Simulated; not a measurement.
# How ZnSe (Stilleite) absorbs and reflects light

Aim: the dielectric function of ZnSe (Stilleite), and the optical constants that follow from it.

Calculated with an electronic-structure code; DFT, PBE, plane-wave PAW, default files, scalar-relativistic, independent-particle optical response without local fields.

## 1. The starting structure

The structure is cubic, space group F-43m (No. 216). The conventional cell has a = 5.668 Å, b = 5.668 Å, c = 5.668 Å, α = 90.00°, β = 90.00°, γ = 90.00°. Nearest to Se lie 4 Zn at 2.45 Å. Zn has 4 Se at 2.45 Å nearest. Farther neighbours and most contacts between anions are not listed.

As a file:

```cif
data_structure
_symmetry_space_group_name_H-M 'P 1'
_symmetry_Int_Tables_number 1
_cell_length_a 4.0076
_cell_length_b 4.0076
_cell_length_c 4.0076
_cell_angle_alpha 60.000
_cell_angle_beta 60.000
_cell_angle_gamma 60.000
_cell_volume 45.51
loop_
_atom_site_label
_atom_site_type_symbol
_atom_site_fract_x
_atom_site_fract_y
_atom_site_fract_z
_atom_site_occupancy
Se1 Se 0.75000 0.75000 0.75000 1
Zn2 Zn 0.00000 0.00000 0.00000 1
```

## 2. Ground state and bands

The self-consistent density comes first; it also tells whether there is a gap, which decides the occupations and the need for a Drude term.

This step: DFT, PBE, plane-wave PAW, default files, scalar-relativistic, ground state.

input.yaml

```yaml
crystal:
  lattice:
    - [0.0, 2.8338, 2.8338]
    - [2.8338, 0.0, 2.8338]
    - [2.8338, 2.8338, 0.0]
  atoms:
    - { symbol: Se, position: [0.75, 0.75, 0.75] }
    - { symbol: Zn, position: [0.0, 0.0, 0.0] }
kpoints:
  mp_grid: { grid: [7, 7, 7] }
  band_path:
    path:
      - [[0.0, 0.0, 0.0], [0.5, 0.0, 0.5], [0.5, 0.25, 0.75], [0.375, 0.375, 0.75], [0.0, 0.0, 0.0], [0.5, 0.5, 0.5], [0.625, 0.25, 0.625], [0.5, 0.25, 0.75], [0.5, 0.5, 0.5], [0.375, 0.375, 0.75]]
      - [[0.625, 0.25, 0.625], [0.5, 0.0, 0.5]]
    npoints: 6
scf:
  occupations: { method: fermi_dirac, width: 0.05 }
  n_extra_bands: 6
hamiltonian:
  xc: pbe
  pseudopotentials: { kind: paw }
output:
  forces: true
  stress: true
  populations: true
  write_bands: true
  write_density: true
  write_potential: true
  elf: true
  volumetric_format: npy
```

Command:

```sh
dft run input.yaml --threads 4 --pin off --max-ram 8192MiB --backend cpu --events-out ev --progress --plain --runs-dir out
```

Numbers of over 12 decimals in the logs are rounded to 6 here.

Output:

```text
scf.n_extra_bands = 6 over 14 filled bands (N_el = 28.0): the run solves 20 bands
Engine: dft, aarch64-unknown-linux-gnu
Pseudopotentials: kind: paw
Pseudopotential: Se, paw, valence charge 16, recommended cutoff 420 eV (normal), Se.paw
Pseudopotential: Zn, paw, valence charge 12, recommended cutoff 420 eV (normal), Zn.paw
Functional definition: PBE
  parameter kappa = 0.804
  parameter beta = 0.066725
  exchange = pbe_x(kappa = kappa, mu = beta*pi^2/3)
  correlation = pbe_c(beta = beta)
Crystal: 2 atoms, lattice volume = 45.513 Å³
Basis set: ecut = 420 eV, 893 PW (Γ), exchange–correlation on 54×54×54 points (8 copies of the dense FFT grid, shifted against one another)
Bands: 20, of which v1, the nominal top of the filled ones, is band 14 counted from 1 (13 counted from 0)
Symmetry: 24 space group operations
Space group: F-43m (ITA 216), of the structure as read, at distance tolerance 3.6e-5 Å
k-points: 20 of 343 (time reversal used)
Non-local potential: Se, projectors of the file, l = 0: 2, l = 1: 2, l = 2: 3, l = 3: 1
Non-local potential: Zn, projectors of the file, l = 0: 2, l = 1: 2, l = 2: 3, l = 3: 1
PAW form: soft (Blöchl's): semilocal exchange-correlation on the pseudo side does not see the compensation charge
PAW one-centre angular grid: Se, 590 points (default); XC on 64 Gauss nodes
PAW one-centre angular grid: Zn, 590 points (default); XC on 64 Gauss nodes
Initial density: superposition of atomic densities (neutral atoms: chi_scale 0, normalization atom), corrected by the library's trained network
Initial wavefunctions: pseudopotential atomic-orbital guess
Functional: x = pbe(κ = 0.804, μ = 0.219515), c = pbe(β = 0.066725)
SCF iter   1: F=—  HF=-8789.525099 eV  |F-HF|=—  |Δ(HF+E_count)|=         —  Δρ=7.46e-4  dr2=3.72e-4  ethr=1.77e-3  ⟨swp⟩=5.7  Hψ=1982  notcnv=0  defer=1
preconditioner: auto → none  [insulator: Δε(μ)=1.281 eV  Ē_g=13.616 eV  σ=0.050 eV  W_gap=1.00  n_scr=14 (ndim 8)  ℏωp=23.4 eV  f_vac=0.121  D(μ)=0.00/eV (n_scr^D=0)  ε∞_Penn≈3.9]
SCF iter   2: F=—  HF=-8789.524953 eV  |F-HF|=—  |Δ(HF+E_count)|=   1.46e-4  Δρ=4.41e-4  dr2=4.68e-5  ethr=1.33e-6  ⟨swp⟩=2.0  Hψ=836  notcnv=0  defer=8
SCF iter   3: F=—  HF=-8789.524963 eV  |F-HF|=—  |Δ(HF+E_count)|=   1.01e-5  Δρ=1.83e-4  dr2=8.51e-6  ethr=1.67e-7  ⟨swp⟩=2.0  Hψ=547  notcnv=0  defer=8
SCF iter   4: F=—  HF=-8789.524964 eV  |F-HF|=—  |Δ(HF+E_count)|=   9.35e-7  Δρ=7.59e-5  dr2=9.40e-7  ethr=3.04e-8  ⟨swp⟩=2.0  Hψ=530  notcnv=0  defer=8
SCF iter   5: F=—  HF=-8789.524968 eV  |F-HF|=—  |Δ(HF+E_count)|=   3.42e-6  Δρ=1.95e-5  dr2=2.26e-7  ethr=3.36e-9  ⟨swp⟩=2.0  Hψ=650  notcnv=0  defer=8
SCF iter   6: F=-8789.524968 eV  HF=-8789.524968 eV  |F-HF|=1.10e-8  |Δ(HF+E_count)|=   1.06e-7  Δρ=3.67e-6  dr2=4.56e-9  ethr=3.57e-10  ⟨swp⟩=11.2  Hψ=3238  notcnv=0
SCF 1 converged in 6 iterations: F = -8789.524968 eV  dr2 = 4.56e-9
  greatest PAW one-centre occupation: 1.000 electrons in one spin orbital (limit 2), on the Se atom at site 0 (counted from 0), in its partial waves of l = 2
NSCF: frozen V_eff on 62 k-points
SCF converged after 6 iterations
Free energy (F): -8789.524968 eV
Harris-Foulkes:  -8789.524968 eV  (|F-HF|=1.10e-8)
Internal energy: -8789.524968 eV  (E = F + TS)
E sigma→0 (E₀):  -8789.524968 eV
Entropy (-TS):   -0.000000 eV (-0.000 meV/atom)
Fermi energy:    7.453785 eV
--- Per-component energies (eV) ---
  E_band       = -381.409002
  E_kinetic    = 250.152172
  E_local      = -4390.952725  (includes V_loc(G=0)·N_el)
  E_nonlocal   = 18.354674
  E_hartree    = 2034.716427
  E_xc         = -241.518041
  E_vxc        = -150.311543  (∫ρ·V_xc dr)
  E_paw        = -3739.333740  (= ΣΔE_a)
  E_vpaw       = -178.084174  (= ΣTr[D̂ρ^β])
  E_aug_tail   = -0.000889  (compensation charges beyond the density's cutoff)
  E_ewald      = -2720.942845
  E_smearing   = -0.000000  (= −TS)
  E_closure    = 0.000000  (closes the sum)
  Σ components = -8789.524968   (vs F -8789.524968, Δ=0.00e0)
--- Forces (eV/Å), atoms counted from 1 ---
  atom   1  Se     0.00000000    -0.00000000    -0.00000000
  atom   2  Zn    -0.00000000     0.00000000     0.00000000
  max |Σ_I F_I| component: 1.80e-16 eV/Å
--- Stress (GPa, compression-positive) ---
        2.108643       0.000000      -0.000000
       -0.000000       2.108643       0.000000
       -0.000000       0.000000       2.108643
  P = ⅓ Tr σ = 2.1086 GPa (21.086 kbar)
--- Band table (eV; the first three rows and the last of 20) ---
  k-point 0: bands = [... 10 lower, 0.6112, 6.7794, 6.7794, 6.7794, 8.0671, 12.5895, 12.5895, 12.5895, ... 2 higher]
  k-point 1: bands = [... 10 lower, 0.6095, 5.2116, 6.5863, 6.5863, 9.1861, 12.5654, 12.9064, 12.9064, ... 2 higher]
  k-point 2: bands = [... 10 lower, 0.6134, 3.2817, 6.2101, 6.2101, 9.5137, 13.2614, 13.2614, 13.7637, ... 2 higher]
  k-point 19: bands = [... 10 lower, 0.8884, 2.0957, 3.7548, 4.6309, 11.3979, 12.6818, 14.1020, 15.0718, ... 2 higher]
--- Löwdin populations: 2 sites ---
  site symbol       q [e]
     0     Se     17.0402
     1     Zn     10.7632
  spilling = 0.007020 (of n_electrons = 28.000000)
```

It took 1.4 s on 4 threads of Arm Neoverse V1, shared host; peak memory 0.33 GiB; 4.8 s of CPU time.

Reading the cycles: dr2 is the Hartree energy of the density residual (eV), the measure of convergence; HF is the Harris–Foulkes estimate of the energy, which meets the free energy F at convergence.

This step gave:

```
free energy                  : -8789.5250 eV
Fermi energy                 : 7.454 eV
gap by band count            : 1.288 eV
electrons                    : 28
symmetry operations          : 24
pressure                     : 2.109 GPa
volume                       : 45.51 Å³
gap on the path              : 1.288 eV
least direct gap on the path : 1.288 eV
```

There is a gap, 1.29 eV on the path, so no carriers' term is needed. The cell is left with a pressure of 2.1 GPa, as it stands unrelaxed at this level.

Electronic bands along the path, in eV, zero at the Fermi level; v1 is the highest filled band, c1 the lowest empty one:

| point | v4 | v3 | v2 | v1 | c1 | c2 | c3 | c4 |
| --- | --- | --- | --- | --- | --- | --- | --- | --- |
| Γ | -6.84 | -0.67 | -0.67 | -0.67 | 0.61 | 5.14 | 5.14 | 5.14 |
| halfway | -6.82 | -3.55 | -1.92 | -1.92 | 3.25 | 3.35 | 7.36 | 7.36 |
| X | -6.66 | -5.42 | -2.86 | -2.86 | 2.31 | 2.79 | 10.05 | 10.58 |
| halfway | -6.60 | -5.39 | -3.16 | -3.11 | 3.20 | 3.62 | 8.54 | 8.63 |
| W | -6.54 | -5.36 | -3.44 | -3.34 | 4.81 | 4.88 | 6.29 | 7.04 |
| halfway | -6.56 | -5.37 | -3.66 | -2.84 | 3.65 | 4.95 | 7.18 | 7.75 |
| K | -6.58 | -5.39 | -3.76 | -2.47 | 2.91 | 4.92 | 8.37 | 8.60 |
| halfway | -6.82 | -4.01 | -2.41 | -1.17 | 3.12 | 5.29 | 5.99 | 6.01 |
| Γ | -6.84 | -0.67 | -0.67 | -0.67 | 0.61 | 5.14 | 5.14 | 5.14 |
| halfway | -6.84 | -3.72 | -1.15 | -1.15 | 2.07 | 5.77 | 5.77 | 5.89 |
| L | -6.68 | -5.90 | -1.54 | -1.54 | 1.87 | 5.71 | 5.71 | 7.89 |
| halfway | -6.64 | -5.64 | -2.89 | -1.92 | 3.10 | 5.16 | 6.73 | 7.67 |
| U | -6.58 | -5.39 | -3.76 | -2.47 | 2.91 | 4.92 | 8.37 | 8.60 |
| halfway | -6.56 | -5.37 | -3.66 | -2.84 | 3.65 | 4.95 | 7.18 | 7.75 |
| W | -6.54 | -5.36 | -3.44 | -3.34 | 4.81 | 4.88 | 6.29 | 7.04 |
| halfway | -6.63 | -5.57 | -3.08 | -2.14 | 3.56 | 4.88 | 6.74 | 8.00 |
| L | -6.68 | -5.90 | -1.54 | -1.54 | 1.87 | 5.71 | 5.71 | 7.89 |
| halfway | -6.64 | -5.64 | -2.89 | -1.92 | 3.10 | 5.16 | 6.73 | 7.67 |
| K | -6.58 | -5.39 | -3.76 | -2.47 | 2.91 | 4.92 | 8.37 | 8.60 |
| jump to U | -6.58 | -5.39 | -3.76 | -2.47 | 2.91 | 4.92 | 8.37 | 8.60 |
| halfway | -6.63 | -5.41 | -3.24 | -2.76 | 2.58 | 3.38 | 9.29 | 9.83 |
| X | -6.66 | -5.42 | -2.86 | -2.86 | 2.31 | 2.79 | 10.05 | 10.58 |

ELF in the ac plane of a cell with a along [110], b along [-110] and c along [001] of the cube at fractional y = 0.000, with atoms of Se and Zn within 0.2 Å of it. It is the smooth field of the valence electrons, not physical close to the nuclei.

Ten even steps from '0' (0.00) to '9' (0.80), each cell a mean:
```
0022233221000222332210
1221100122112211001221
2211000012222110000122
1110000001111100000011
0000000000000000000000
0000000000000000000000
0001232100000012321000
0014677520000146775200
0147899862001478998620
0268988984102689889841
1489734896214897348962
2489734996224897349962
2269978983222699789832
0137999842001379998420
0023677521000236775210
```

Valence density in the ac plane of a cell with a along [110], b along [-110] and c along [001] of the cube at fractional y = 0.000, with atoms of Se and Zn within 0.2 Å of it. It is the smooth field of the valence electrons, not physical close to the nuclei.

Values in e/Å³, 8 rows by 16 columns, each cell a mean:
```
 9  1  0  0  0  0  0  5  9  1  0  0  0  0  0  5
 0  0  0  0  0  0  0  0  0  0  0  0  0  0  0  0
 0  0  0  0  0  0  0  0  0  0  0  0  0  0  0  0
 0  0  0  0  0  0  0  0  0  0  0  0  0  0  0  0
 0  0  0  1  1  0  0  0  0  0  0  1  1  0  0  0
 0  0  1 11 17  2  0  0  0  0  1 11 17  2  0  0
 0  0  1  7 11  1  0  0  0  0  1  7 11  1  0  0
16  1  0  0  0  0  1  9 16  1  0  0  0  0  1  9
```

## 3. Spectrum

The spectrum is a sum over vertical transitions between filled and empty bands at the fixed density, so many empty bands are needed.

This step: DFT, PBE, plane-wave PAW, default files, scalar-relativistic, independent-particle optical response without local fields.

input.yaml, the sections that differ from step 2:

```yaml
kpoints:
  mp_grid: { grid: [7, 7, 7] }
scf:
  occupations: { method: fixed }
output:
  optics:
    e_range: [0, 20]
    de: 0.05
    sigma: 0.1
    nscf_kmesh: { grid: [8, 8, 8] }
    bands: { spectra_wanted_up_to: 20 }
# crystal, hamiltonian: as in step 2
```

Output:

```text
[...]
Crystal: 2 atoms, lattice volume = 45.513 Å³
Basis set: ecut = 420 eV, 893 PW (Γ)
Bands: 18, of which v1, the nominal top of the filled ones, is band 14 counted from 1 (13 counted from 0)
Symmetry: 24 space group operations
[...]
k-points: 20 of 343 (time reversal used)
[...]
SCF iter   1: F=—  HF=-8789.525158 eV  |F-HF|=—  |Δ(HF+E_count)|=         —  Δρ=7.59e-4  dr2=3.80e-4  ethr=1.77e-3  ⟨swp⟩=5.0  Hψ=1633  notcnv=0  defer=36
[...]
SCF iter   9: F=-8789.524996 eV  HF=-8789.524996 eV  |F-HF|=1.82e-12  |Δ(HF+E_count)|=  1.09e-11  Δρ=2.88e-8  dr2=3.36e-13  ethr=1.00e-12  ⟨swp⟩=4.8  Hψ=1281  notcnv=0
SCF 1 converged in 9 iterations: F = -8789.524996 eV  dr2 = 3.36e-13
[...]
NSCF: frozen V_eff on 29 k-points
output.optics: what the bands over the 37 summed would add to eps1, eps2 and the energy-loss function is held between a lower and an upper bound (7 Lanczos steps). eps1, eps2 and their loss function (loss_summed_bands) are given on every row as the summed bands alone make them. Along an axis, on a row where the two bounds hold the loss function to about 1 % of the greater of itself and 0.5 % of |1/eps|, its cell (loss_completed) is given, with the completed eps1 and eps2 that it is formed of (a cell that is left empty reads nan in the table and null in the record). The two bounds hold it so along every axis on all 401 rows up to 20.000 eV. [rest of the remark cut]
SCF converged after 9 iterations
Free energy (F): -8789.524996 eV
[...]
Internal energy: -8789.524996 eV  (E = F + TS)
E sigma→0 (E₀):  -8789.524996 eV
Fermi energy:    6.779393 eV
[...]
--- Band table (eV; the first three rows and the last of 20) ---
  k-point 0: bands = [... 10 lower, 0.6111, 6.7794, 6.7794, 6.7794, 8.0670, 12.5895, 12.5895, 12.5895]
  k-point 1: bands = [... 10 lower, 0.6095, 5.2115, 6.5863, 6.5863, 9.1860, 12.5654, 12.9064, 12.9064]
  k-point 2: bands = [... 10 lower, 0.6134, 3.2817, 6.2101, 6.2101, 9.5136, 13.2614, 13.2614, 13.7636]
  k-point 19: bands = [... 10 lower, 0.8883, 2.0957, 3.7547, 4.6309, 11.3979, 12.6817, 14.1019, 15.0717]
```

Run time: 7.8 s. Hardware: 4 threads; peak memory 0.64 GiB.

Read-outs, printed or worked out from the files:

| Item | Value |
| --- | --- |
| electronic dielectric constant ε∞, mean over x, y and z (by symmetry where fewer were run) | 7.655 |
| absorption onset, first axis (α over 10⁴ cm⁻¹, or the direct gap if that lies higher) | 1.345 eV |
| main peak of Im epsilon, first axis | 5.385 eV |
| photocurrent from vertical transitions in a film 500 nm thick on a perfect mirror (two passes), AM1.5G, no front reflection, all carriers collected | 33.67 mA/cm² |
| least direct gap on the mesh | 1.288 eV |
| bands summed | 37 |
| spectra valid up to | 30.08 eV |
| program's estimate of the k-sum error in Im epsilon | 0.19 % |
| electrons in the f-sum | 10.49 |

The Im ε, any direction has structure finer than the step of the table below, so its rows give means over 1 eV, whole bins alone (the curve runs from 0 to 20 eV). Peaks (eV: height): 5.4: 23.6, 7.0: 10.3.

Table of Im ε, any direction by photon energy; means over each step:

photon energy (eV), Im ε, any direction and a bar:
```
        1        0.1 
        2        1.4 ###
        3        3.5 #########
        4        7.0 ###################
        5       10.9 ##############################
        6        9.7 ###########################
        7        7.8 #####################
        8        5.1 ##############
        9        2.8 #######
       10        2.2 ######
       11        1.5 ####
       12        1.2 ###
       13        0.9 ##
       14        0.6 #
       15        0.5 #
       16        0.5 #
       17        0.4 #
       18        0.4 #
       19        0.4 #
```

The Re ε, any direction by photon energy:

```csv
photon energy (eV),"Re ε, any direction"
0,7.65
1,8.16
2,8.93
3,10.8
4,7.16
5,11.0
6,-2.55
7,-0.927
8,-3.12
9,-2.47
10,-1.48
11,-1.30
12,-0.920
13,-0.593
14,-0.412
15,-0.0898
16,0.121
17,0.136
18,0.288
19,0.362
20,0.434
```

The loss function −Im 1/ε at q → 0, any direction by energy loss; read off at these points:

energy loss (eV), loss function −Im 1/ε at q → 0, any direction and a bar:
```
     1.00       0.00 
     1.50       0.01 
     2.00       0.02 
     2.50       0.02 
     3.00       0.02 
     3.50       0.05 #
     4.00       0.07 #
     4.50       0.07 #
     5.00       0.04 #
     5.50       0.05 #
     6.00       0.11 #
     6.50       0.16 ##
     7.00       0.10 #
     7.50       0.12 ##
     8.00       0.14 ##
     8.50       0.17 ##
     9.00       0.20 ###
     9.50       0.29 ####
    10.00       0.30 ####
    10.50       0.30 ####
    11.00       0.39 #####
    11.50       0.49 #######
    12.00       0.52 #######
    12.50       0.66 #########
    13.00       0.77 ##########
    13.50       0.85 ###########
    14.00       1.16 ################
    14.50       1.63 ######################
    15.00       1.93 ##########################
    15.40       2.16 #############################
    15.50       2.15 #############################
    16.00       1.75 ########################
    16.50       1.96 ##########################
    17.00       2.06 ############################
    17.35       2.23 ##############################
    17.50       2.15 #############################
    18.00       1.69 #######################
    18.50       1.43 ###################
    19.00       1.37 ##################
    19.50       1.34 ##################
    20.00       1.13 ###############
```

Values under 1 per cm are given as 1. Absorption coefficient, any direction against photon energy:

```
photon energy (eV)  absorption coefficient, any direction (1/cm)
              0.00                                             1
              1.00                                             1
              2.00                                         46547
              3.00                                         1.2e5
              4.00                                         4.8e5
              5.00                                         5.0e5
              6.00                                         1.5e6
              7.00                                         1.7e6
              8.00                                         1.7e6
              9.00                                         1.6e6
             10.00                                         1.5e6
             11.00                                         1.4e6
             12.00                                         1.4e6
             13.00                                         1.2e6
             14.00                                         1.1e6
             15.00                                         8.3e5
             16.00                                         7.6e5
             17.00                                         7.0e5
             18.00                                         5.5e5
             19.00                                         5.9e5
             20.00                                         5.1e5
```

The reflectivity at normal incidence, any direction has structure finer than the step of the table below, so its rows give means over 1 eV, whole bins alone (the curve runs from 0 to 20 eV). Peaks (eV: height): 3.5: 35.6, 5.5: 54.9, 8.8: 50.6, 10.7: 47.1.

Table of reflectivity at normal incidence, any direction by photon energy; means over each step:

photon energy (eV), reflectivity at normal incidence, any direction (%) and a bar from the least value:
```
        1       23.5 ############
        2       25.4 #############
        3       30.2 #################
        4       30.9 #################
        5       38.0 ######################
        6       45.8 ############################
        7       40.0 ########################
        8       48.8 ##############################
        9       49.0 ##############################
       10       40.8 ########################
       11       43.8 ##########################
       12       39.8 #######################
       13       36.8 #####################
       14       36.2 #####################
       15       24.9 #############
       16       16.0 #######
       17       14.6 ######
       18        9.2 ##
       19        6.6
```

(Continued in part 2 of 2.)

[Logs are printed without paths, hosts, clocks, repeated set-up lines and the standing remarks that a program may print on its own settings, such as how far it seeks lower states.]

[Hosts, paths, dates, database ids (printed as entryN), source tags and the programs' standing remarks are cut or masked in the printed files.]
